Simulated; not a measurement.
# From LDA to G0W0: BiOBr (P4/nmm), part 2 of 2

Wanted: the gap of BiOBr (P4/nmm) with a many-body correction, and the time that it takes.

LDA, then G0W0 on it, plane waves, PAW. Known limits of the many-body steps: finite bands, screening cutoff and k mesh; no spin-orbit coupling in G0W0.

So far. Step 2 (The LDA band structure): Over mesh and path the gap is 2.039 eV, from k = (0.000, 0.400, 0.500) to k = (0.000, 0.000, 0.400). The least direct gap found is 2.214 eV, at k = (0.000, 0.000, 0.500). On the 6×6×4 mesh alone the same run gives 2.110 eV, so that mesh misses an edge of LDA: 2.110 − 2.039 = +0.071 eV.

The database entry behind the starting cell differs from later determinations by our own check (0.1 to 0.3 % short, probably kX units), so it need not match the best structure at ambient conditions.

In doubt: masses and optical values from hybrid runs of this build are listed as unsure (in some of the runs), which bears on the screening that GW takes from such a start.

## 3. The quasiparticle correction

G0W0 replaces the xc potential by a self-energy built once from the orbitals of the start. Levels are corrected in the window of bands that the input names, at points of the mesh.

This step: G0W0 on LDA, plane waves, PAW.

input.yaml

```yaml
crystal:
  lattice:
    - [3.916, 0.0, 0.0]
    - [0.0, 3.916, 0.0]
    - [0.0, 0.0, 8.077]
  atoms:
    - { symbol: Bi, position: [0.0, 0.5, 0.154] }
    - { symbol: Bi, position: [0.5, 0.0, 0.846] }
    - { symbol: Br, position: [0.0, 0.5, 0.653] }
    - { symbol: Br, position: [0.5, 0.0, 0.347] }
    - { symbol: O, position: [0.0, 0.0, 0.0] }
    - { symbol: O, position: [0.5, 0.5, 0.0] }
kpoints:
  mp_grid: { grid: [4, 4, 2] }
hamiltonian:
  xc: lda
scf:
  occupations: { method: fixed }
gw:
  n_empty_bands: 1111
  ecut_chi: 250.0
  qp_bands: [v2, c2]
  qp_kpoints: band_edges
  screening: { model: contour_deformation }
```

The run is started by

```console
$ dft run input.yaml --threads 3 --pin off --max-ram 64512MiB --backend cuda --events-out ev --progress --plain --runs-dir out --devices 1 --max-vram 24GiB  # rebuilt from the run's record
```

Numbers of over 12 decimals in the logs are rounded to 6 here.

Log:

```text
GPUs: using 1 of 1 available (devices: 1).
[...]
GPU FFT provider: cuFFT
GPU libraries: cuBLAS 13.8.2, cuFFT 12.4.0, cuSOLVER 12.3.4
Crystal: 6 atoms, lattice volume = 123.861 Å³
Basis set: ecut = 420 eV, 2419 PW (Γ)
Bands: 34, of which v1, the nominal top of the filled ones, is band 28 counted from 1 (27 counted from 0)
Symmetry: 16 space group operations
[...]
k-points: 12 of 32
[...]
GPU buffer pool allocated for 39366 grid points (all kernels)
[...]
SCF iter   1: F=—  HF=-30671.921999 eV  |F-HF|=—  |Δ(HF+E_count)|=         —  Δρ=1.12e-2  dr2=1.43e-1  ethr=1.77e-3  ⟨swp⟩=5.1  Hψ=1557  notcnv=0  defer=45
[...]
SCF iter   7: F=-30671.888215 eV  HF=-30671.888215 eV  |F-HF|=5.99e-9  |Δ(HF+E_count)|=   1.31e-7  Δρ=3.17e-6  dr2=1.53e-8  ethr=1.79e-10  ⟨swp⟩=10.0  Hψ=1749  notcnv=0
SCF 1 converged in 7 iterations: F = -30671.888215 eV  dr2 = 1.53e-8
[...]
NSCF: frozen V_eff on 12 k-points
the band table was solved once the SCF had ended and its energy, with any forces and stress, was formed, with the checks that follow a solve (1653 applications of the Hamiltonian). They found nothing against the state; the energy, forces and stress were not computed again (output.eigenvalues in the input reference)
[...]
G₀W₀ screening: q 1/12
[... further progress lines ...]
SCF converged after 7 iterations
Free energy (F): -30671.888215 eV
[...]
Internal energy: -30671.888215 eV  (E = F + TS)
E sigma→0 (E₀):  -30671.888215 eV
Fermi energy:    7.174507 eV
[...]
--- Band table (eV; the first three rows and the last of 12) ---
  k-point 0: bands = [... 24 lower, 6.2362, 6.5048, 6.5048, 6.5707, 9.5218, 10.4335, 12.1099, 12.1099, ... 2 higher]
  k-point 1: bands = [... 24 lower, 6.2999, 6.8204, 6.8204, 7.1240, 9.3333, 9.6153, 11.9342, 11.9342, ... 2 higher]
  k-point 2: bands = [... 24 lower, 6.6604, 6.7123, 6.9511, 7.1346, 11.0739, 11.3341, 11.3982, 11.8780, ... 2 higher]
  k-point 11: bands = [... 24 lower, 6.1493, 6.1493, 6.2252, 6.2252, 11.2205, 11.2205, 12.4909, 12.4909, ... 2 higher]
--- G₀W₀: contour deformation, 7 samples at zero and on the imaginary axis and 1 off it, 32 q-points, 1111 empty bands' worth ---
  eigenvalues of the whole cell's RPA ε∞ on this k-mesh (on a slab, of 1 + 4πα/V) = 5.5646, 7.5161, 7.5161; static W/v taken at q = 0 is 0.145446
  bands read: the sum over 1139 bands ends inside a degenerate multiplet in 6 slots, whose members it reads at an even weight; the widest, k=4: bands 1139 to 1140 (counted from 1) at 1/2 each
  gw.qp_kpoints: band_edges: 10 of 12 stored k-points solved, in 1 pass; an edge of the gap read off the rows below is read off those points alone
    valence top: of the k-points left out ik 8 came nearest to being solved in a further pass, in band 28 (counted from 1, as in the quasiparticle table): it holds the edge there only if its correction is more favourable than any solved in that band by at least 0.804 eV; those differ by 0.200 eV
    conduction bottom: of the k-points left out ik 8 came nearest to being solved in a further pass, in band 29 (counted from 1, as in the quasiparticle table): it holds the edge there only if its correction is more favourable than any solved in that band by at least 1.867 eV; those differ by 0.174 eV
    ik  band        ε_KS         Σx   Σc(E_QP)       V_xc       Z   E_QP_lin       E_QP  E_QP is
     0    27      6.5048   -19.6303     2.4599   -16.3601  0.7461     5.6809     5.6945  root
     0    28      6.5707   -18.6337     1.8897   -15.9482  0.7561     5.7621     5.7749  root
     0    29      9.5218   -10.5123    -3.9018   -14.8926  0.8026    10.0028    10.0004  root
     0    30     10.4335   -10.8693    -3.8378   -15.1485  0.7940    10.8772    10.8749  root
     1    27      6.8204   -19.9977     2.4168   -16.7301  0.7489     5.9554     5.9697  root
     1    28      7.1240   -19.7846     1.9681   -16.9514  0.7574     6.2452     6.2590  root
     1    29      9.3333    -9.7949    -3.7171   -13.9245  0.8045     9.7475     9.7458  root
     1    30      9.6153    -9.4705    -3.9999   -13.9999  0.8087    10.1478    10.1449  root
     2    27      6.9511   -20.8105     2.6417   -17.3696  0.7451     6.1396     6.1519  root
     2    28      7.1346   -20.5164     2.0870   -17.6481  0.7546     6.3428     6.3533  root
     2    29     11.0739   -11.4436    -3.9747   -16.0045  0.7838    11.6646    11.6601  root
     2    30     11.3341   -10.6789    -4.2286   -15.4648  0.7869    11.8956    11.8914  root
     3    27      6.8730   -19.9375     2.3970   -16.6756  0.7496     5.9935     6.0082  root
     3    28      7.0329   -21.0061     2.0087   -18.3283  0.7542     6.3567     6.3638  root
     3    29     10.8733   -11.4373    -3.8906   -15.8345  0.7842    11.3832    11.3798  root
     3    30     11.1217   -11.0268    -4.0649   -15.6490  0.7873    11.6832    11.6790  root
     4    27      7.1305   -21.1826     2.0923   -18.3950  0.7535     6.4274     6.4352  root
     4    28      7.1305   -21.1826     2.0923   -18.3950  0.7535     6.4274     6.4352  root
     4    29     11.5122   -11.3802    -3.9715   -15.9012  0.7837    12.0655    12.0616  root
     4    30     11.5122   -11.3802    -3.9715   -15.9012  0.7837    12.0655    12.0616  root
     5    27      7.1745   -21.0850     2.1737   -18.1972  0.7527     6.4520     6.4604  root
     5    28      7.1745   -21.0850     2.1737   -18.1972  0.7527     6.4520     6.4604  root
     5    29     11.3309   -10.9580    -3.9464   -15.4405  0.7886    11.8705    11.8670  root
     5    30     11.3309   -10.9580    -3.9464   -15.4405  0.7886    11.8705    11.8670  root
     6    27      6.9007   -20.0961     2.0734   -17.2600  0.7544     6.1279     6.1381  root
     6    28      6.9281   -20.0862     2.4539   -16.7718  0.7486     6.0530     6.0677  root
     6    29     10.6391   -11.1990    -3.9710   -15.6624  0.7956    11.1342    11.1315  root
     6    30     11.6603   -10.8068    -4.3069   -15.7192  0.7823    12.2712    12.2658  root
     7    27      6.9335   -20.2841     2.1320   -17.3537  0.7536     6.1235     6.1351  root
     7    28      7.0009   -20.6031     2.1876   -17.6476  0.7521     6.2227     6.2330  root
     7    29     10.2901   -10.6951    -3.8357   -14.9877  0.7992    10.7492    10.7470  root
     7    30     11.5123   -10.5431    -4.2968   -15.4395  0.7857    12.1169    12.1119  root
     9    27      6.7835   -20.0024     2.4087   -16.7713  0.7486     5.9478     5.9611  root
     9    28      6.7835   -20.0024     2.4087   -16.7713  0.7486     5.9478     5.9611  root
     9    29     10.8147   -11.5554    -3.7977   -15.8513  0.7892    11.3158    11.3130  root
     9    30     10.8147   -11.5554    -3.7977   -15.8513  0.7892    11.3158    11.3130  root
    10    27      6.4978   -19.8763     2.5936   -16.4133  0.7429     5.6116     5.6284  root
    10    28      6.4978   -19.8763     2.5936   -16.4133  0.7429     5.6116     5.6284  root
    10    29     10.5245   -10.4290    -3.8622   -14.7464  0.7990    10.9818    10.9796  root
    10    30     10.5245   -10.4290    -3.8622   -14.7464  0.7990    10.9818    10.9796  root
```

Elapsed: 57 s, on 1 × NVIDIA H100 80GB HBM3 (shared by 3 runs) with 3 threads of AMD EPYC 7R13 (Zen 3), shared host; peak memory 3.9 GiB.

Numbers from this step:

* bands summed: 1139
* RPA ε∞ on this mesh (eigenvalues): 5.565, 7.516, 7.516
* plane waves in the screening matrix: 1109
* q-points in the mesh: 32
* G0W0 gap over the corrected points: 3.285 eV
* k of the valence top: 0, -0.5, -0.5
* k of the conduction bottom: 0, 0, -0.5
* starting gap on the mesh: 2.159 eV
* Z at the valence top: 0.7527
* Z at the conduction bottom: 0.8045
* least direct G0W0 gap over the corrected points: 3.487 eV

Over 10 of 12 irreducible mesh points the G0W0 gap is 3.285 eV, from k = (0.000, -0.500, -0.500) to k = (0.000, 0.000, -0.500). The LDA gap of this run on the mesh is 2.159 eV. The two states that bound the G0W0 gap lie that far apart at the start, so the correction of the gap is 3.285 − 2.159 = +1.126 eV. The start of this run differs from the step before in mesh (6×6×4 and 4×4×2).

Labels follow the order of the start: v1 is the top filled band, c1 the lowest empty one; levels that stay degenerate share a row, the window can cut a multiplet, doubted levels are not marked in this list, bands outside the window were not corrected, and the list may be a part of the corrected levels. The levels before and after the correction (eV, zero at the valence-band top of each column):

|  | conduction bottom | valence top |
| --- | --- | --- |
| Kohn-Sham | 2.16 | 0.00 |
| G0W0 | 3.29 | 0.00 |

|  | level | occupation | energy (eV) |
| --- | --- | --- | --- |
| Kohn-Sham | (0 0 -0.5) v2 | 2 | -0.354 |
| Kohn-Sham | (0 0 -0.5) v1 | 2 | -0.050 |
| Kohn-Sham | (0 0 -0.5) c1 | 0 | 2.159 |
| Kohn-Sham | (0 0 -0.5) c2 | 0 | 2.441 |
| Kohn-Sham | (0 -0.5 -0.5) v2-v1 | 2 | 0.000 |
| Kohn-Sham | (0 -0.5 -0.5) c1-c2 | 0 | 4.156 |
| G0W0 | (0 0 -0.5) v2 | 2 | -0.491 |
| G0W0 | (0 0 -0.5) v1 | 2 | -0.201 |
| G0W0 | (0 0 -0.5) c1 | 0 | 3.285 |
| G0W0 | (0 0 -0.5) c2 | 0 | 3.684 |
| G0W0 | (0 -0.5 -0.5) v2-v1 | 2 | 0.000 |
| G0W0 | (0 -0.5 -0.5) c1-c2 | 0 | 5.407 |

The parts of the quasiparticle energy for the two states that bound the G0W0 gap, in eV on the run's own scale (QP = start + Σx + Σc − Vxc, with Σc at the quasiparticle energy):

| edge | k | band | start | Σx | Σc | Vxc | Z | QP |
| --- | --- | --- | --- | --- | --- | --- | --- | --- |
| valence top | (0.000, -0.500, -0.500) | 27 | 7.175 | −21.085 | 2.174 | −18.197 | 0.753 | 6.460 |
| conduction bottom | (0.000, 0.000, -0.500) | 29 | 9.333 | −9.795 | −3.717 | −13.925 | 0.804 | 9.746 |

## 4. Spin-orbit coupling in LDA

This run has two-component orbitals with spin-orbit coupling.

This step: DFT, LDA with spin-orbit coupling, plane waves, PAW.

input.yaml, the sections that differ from step 3:

```yaml
kpoints:
  mp_grid: { grid: [6, 6, 4] }
  band_path:
    path:
      - [0.0, 0.0, 0.0]
      - [0.0, 0.5, 0.0]
      - [0.5, 0.5, 0.0]
      - [0.0, 0.0, 0.5]
      - [0.0, 0.5, 0.5]
      - [0.5, 0.5, 0.5]
      - [0.0, 0.4, 0.5]
      - [0.0, 0.0, 0.4]
    npoints: 1
scf:
  occupations: { method: fixed }
  n_extra_bands: 12
magnetization:
  noncollinear: true
  spin_orbit: true
output:
  eigenvalues: true
  forces: true
  stress: true
# crystal, hamiltonian: as in step 3
# gw: removed
```

Log:

```text
[...]
GPUs: using 1 of 1 available (devices: 1).
[...]
non-collinear run that drives no moment, with spin-orbit: no starting moment large enough to seed its density (crystal.atoms[].spin), no starting occupations that ask for one, no magnetisation constraint and no magnetic field, so the semilocal B_xc is pinned to zero
[...]
GPU FFT provider: cuFFT
GPU libraries: cuBLAS 13.8.2, cuFFT 12.4.0, cuSOLVER 12.3.4
Crystal: 6 atoms, lattice volume = 123.861 Å³
Basis set: ecut = 420 eV, 2419 PW (Γ)
Bands: 68, of which v1, the nominal top of the filled ones, is band 56 counted from 1 (55 counted from 0)
Symmetry: 16 space group operations + 16 with time reversal
[...]
k-points: 30 of 144
Projection manifold: j_resolved (fully-relativistic pseudo-atomic orbitals)
[...]
GPU buffer pool allocated for 39366 grid points (all kernels)
[...]
SCF iter   1: F=—  HF=-30751.873262 eV  |F-HF|=—  |Δ(HF+E_count)|=         —  Δρ=3.33e-2  dr2=1.22e0  dr2_m=0.00e0 (ungated)  ethr=3.10e-3  |M|=0.00e0 ∫|m|=0.00e0 μB  |m|>n=0.0e0 m-floor=0.0e0 τ_xc=0.0e0  β_m=0.30  ⟨swp⟩=5.0  Hψ=4048  notcnv=0  defer=240
[...]
spin=Noncollinear: Resta preconditioning applied to the charge; magnetization (m_x, m_y, m_z) channels mix plain (no charge-response kernel on spin).
[...]
Absolute magnetization: 0.0000 μB (∫|m|)
  site 0: m = (+0.0000, +0.0000, +0.0000) μB, |m| = 0.0000 μB  (R = 0.96 Å)
  site 1: m = (+0.0000, +0.0000, +0.0000) μB, |m| = 0.0000 μB  (R = 0.96 Å)
  site 2: m = (+0.0000, +0.0000, +0.0000) μB, |m| = 0.0000 μB  (R = 1.31 Å)
  site 3: m = (+0.0000, +0.0000, +0.0000) μB, |m| = 0.0000 μB  (R = 1.31 Å)
  site 4: m = (+0.0000, +0.0000, +0.0000) μB, |m| = 0.0000 μB  (R = 0.96 Å)
  site 5: m = (+0.0000, +0.0000, +0.0000) μB, |m| = 0.0000 μB  (R = 0.96 Å)
Free energy (F): -30751.529901 eV
[...]
Internal energy: -30751.529901 eV  (E = F + TS)
E sigma→0 (E₀):  -30751.529901 eV
Fermi energy:    7.242951 eV
[...]
--- Forces (eV/Å), atoms counted from 1 ---
  atom   1  Bi     0.00000000     0.00000000     0.06581522
  atom   2  Bi    -0.00000000     0.00000000    -0.06581522
  atom   3  Br    -0.00000000     0.00000000     0.18734534
  atom   4  Br     0.00000000     0.00000000    -0.18734534
  atom   5  O      0.00000000     0.00000000    -0.00000000
  atom   6  O     -0.00000000     0.00000000     0.00000000
  max |Σ_I F_I| component: 1.39e-17 eV/Å
--- Stress (GPa, compression-positive) ---
       -2.405285       0.000000      -0.000000
        0.000000      -2.405285       0.000000
       -0.000000       0.000000      -1.688748
  P = ⅓ Tr σ = -2.1664 GPa (-21.664 kbar)
--- Band table (eV; the first three rows and the last of 30) ---
  k-point 0: bands = [... 52 lower, 6.6570, 6.6570, 6.7035, 6.7035, 9.1874, 9.1874, 9.6618, 9.6618, ... 8 higher]
  k-point 1: bands = [... 52 lower, 6.8358, 6.8358, 6.9456, 6.9456, 9.0612, 9.0612, 9.4257, 9.4257, ... 8 higher]
  k-point 2: bands = [... 52 lower, 6.9565, 6.9565, 7.1907, 7.1907, 9.0289, 9.0289, 9.0617, 9.0617, ... 8 higher]
  k-point 29: bands = [... 52 lower, 6.1420, 6.1420, 6.1420, 6.1420, 10.6511, 10.6511, 10.6511, 10.6511, ... 8 higher]
[key lines of the parts left out:]
SCF converged after 9 iterations
Magnetization: |M| = 0.0000 μB,  M = (+0.0000, +0.0000, +0.0000) μB
```

Elapsed: 5.2 s, on 1 × NVIDIA H100 80GB HBM3 (shared by 3 runs) with 3 threads; peak memory 1 GiB; 11 s of CPU time.

This step gave:

```yaml
pressure: -2.166 GPa
gap: 1.698 eV
valence_top_at: k = (0.000, 0.400, 0.500)
conduction_bottom_at: k = (0.000, 0.000, 0.400)
least_direct_gap: 1.838 eV
```

Over mesh and listed points the gap is 1.698 eV, from k = (0.000, 0.400, 0.500) to k = (0.000, 0.000, 0.400). The least direct gap found is 1.838 eV, at k = (0.000, 0.000, 0.500). On the 6×6×4 mesh alone the same run gives 1.786 eV, so that mesh misses an edge of LDA+SOC: 1.786 − 1.698 = +0.088 eV. LDA+SOC against LDA: 1.698 − 2.039 = −0.341 eV, with the same mesh, set of files (read in its fully relativistic form for the spin-orbit run) and cutoff, and both edges at the same k points. The spin-orbit run sees mesh and listed points alone, so its gap is an upper bound: the coupling can move an edge off these points, and the change over the zone, its sign included where it is small, is not known.

## 5. The runs together

Each gap is the least one over the points named; times are wall times on shared hosts, not benchmarks. A G0W0 time includes the run's own self-consistent start. Runs with listed points see these and the mesh alone, so an edge that moves elsewhere is missed. Rows marked * are further runs, not shown as steps, whose inputs differ from the G0W0 step on the same start in the columns given; solver thresholds can differ too.

| level | mesh | files, cutoff | bands summed, screening | points | gap (eV) | valence top | conduction bottom | least direct gap (eV) | time |
| --- | --- | --- | --- | --- | --- | --- | --- | --- | --- |
| LDA | 6×6×4 | soft_2 PAW, 420 eV | - | mesh and path | 2.039 | (0.000, 0.400, 0.500) | (0.000, 0.000, 0.400) | 2.214 | 2.9 s |
| LDA+SOC | 6×6×4 | soft_2 PAW, 420 eV | - | mesh and listed points | 1.698 | (0.000, 0.400, 0.500) | (0.000, 0.000, 0.400) | 1.838 | 5.2 s |
| G0W0@LDA* | 4×4×2 | soft_2 PAW, 420 eV | 210, 75 eV | 10 of 12 irreducible mesh points | 3.028 | (0.000, -0.500, 0.000) | (0.000, 0.000, -0.500) | 3.276 | 7.2 s |
| G0W0@LDA* | 4×4×2 | soft_2 PAW, 420 eV | 544, 150 eV | 10 of 12 irreducible mesh points | 3.197 | (0.000, -0.500, -0.500) | (0.000, 0.000, -0.500) | 3.428 | 15 s |
| G0W0@LDA | 4×4×2 | soft_2 PAW, 420 eV | 1139, 250 eV | 10 of 12 irreducible mesh points | 3.285 | (0.000, -0.500, -0.500) | (0.000, 0.000, -0.500) | 3.487 | 57 s |
| G0W0@LDA* | 4×4×2 | soft_2 PAW, 420 eV | 1139, 250 eV, plasmon pole | 10 of 12 irreducible mesh points | 3.259 | (0.000, -0.500, -0.500) | (0.000, 0.000, -0.500) | 3.530 | 73 s |

## 6. What came out

| Property | Result |
| --- | --- |
| LDA gap over mesh and path | 2.039 eV, from k = (0.000, 0.400, 0.500) to k = (0.000, 0.000, 0.400) |
| G0W0@LDA gap over 10 of 12 irreducible mesh points | 3.285 eV, from k = (0.000, -0.500, -0.500) to k = (0.000, 0.000, -0.500) |
| LDA+SOC gap over mesh and listed points | 1.698 eV |
| GW settings | 4×4×2 mesh, 1111 empty bands, screening to 250 eV |
| known limits | finite bands, screening cutoff and k mesh; no spin-orbit coupling in G0W0 |

**Reading.** Over 10 of 12 irreducible mesh points the G0W0 gap is 3.285 eV, from k = (0.000, -0.500, -0.500) to k = (0.000, 0.000, -0.500). The LDA gap of this run on the mesh is 2.159 eV. The two states that bound the G0W0 gap lie that far apart at the start, so the correction of the gap is 3.285 − 2.159 = +1.126 eV. The valence state moves by 6.460 − 7.175 = −0.715 eV and the conduction state by 9.746 − 9.333 = +0.413 eV, on the run's own scale; how far single levels stand from their limit in bands is not shown. Over mesh and path, LDA puts the valence top at k = (0.000, 0.400, 0.500) and conduction bottom at k = (0.000, 0.000, 0.400), where no G0W0 correction was computed. The G0W0 gap over the whole zone is therefore not known from this run; at its settings it can only be equal to or under the 3.285 eV found, and no correction is carried over from another point. For the start itself the gap is 2.039 eV over mesh and path and 2.159 eV on the mesh of the G0W0 run, in runs that differ in mesh (6×6×4 and 4×4×2). From 210 bands and 75 eV to 1139 bands and 250 eV the gap moves by 3.285 − 3.028 = +0.257 eV (rung by rung 3.028, 3.197, 3.285 eV); bands and screening cutoff rise together, so their parts are not told apart. The states that bound the gap change along the series, so no limit is drawn and it is not known. With the plasmon pole model in place of the contour deformation model and all else as in the G0W0@LDA row with 1139 bands, the gap differs by 3.259 − 3.285 = −0.026 eV. G0W0 on other starts in this series, not shown as steps and not all at these settings: 3.492 eV on r2SCAN (4×4×2, soft_2 PAW, 1139 bands, 250 eV) and 3.753 eV on HSE06 (4×4×2, soft_2 PAW, 1139 bands, 250 eV). LDA+SOC against LDA: 1.698 − 2.039 = −0.341 eV, with the same mesh, set of files (read in its fully relativistic form for the spin-orbit run) and cutoff, and both edges at the same k points. The spin-orbit run sees mesh and listed points alone, so its gap is an upper bound: the coupling can move an edge off these points, and the change over the zone, its sign included where it is small, is not known. What spin-orbit coupling does to the G0W0 levels was not computed, so no sum with the G0W0 gap is formed. The G0W0 runs are scalar-relativistic. No pair of G0W0 runs that differ in the mesh alone is shown (4×4×2 is a supercell whose nearest images lie 16 Å apart), so the error from the mesh is not known here. G0W0@LDA runs of this series with other atomic data on the same mesh, not shown as steps, give 3.319 eV (hard PAW, 930 eV, 1693 bands, screening to 325 eV); where bands and cutoffs differ too, the part of the files is not isolated.

[Paths, hosts, dates, memory and timing lines, banners, echoed tables and standing remarks are left out of the program output.]

[Logs are printed without paths, hosts, clocks, repeated set-up lines and the standing remarks that a program may print on its own settings, such as how far it seeks lower states.]

[Runs of the session that timed out or met a known fault of the program may be left out.]

[Cells called generated may have been cut or substituted from an entry of the Crystallography Open Database or the Materials Project.]

[Hosts, paths, dates, database ids (printed as entryN), source tags and the programs' standing remarks are cut or masked in the printed files.]

[Where an RPA ε∞ is given, it is that of the G0W0 mesh and is not shown converged in it. Names of k-points follow the symmetry that the program found, which can be lower than the space group named. Band edges on a path are those of the sampled points; other points can move an edge, and change direct to indirect where valleys lie close.]

[Hybrid gaps are those of their k-mesh and are not shown converged in it.]
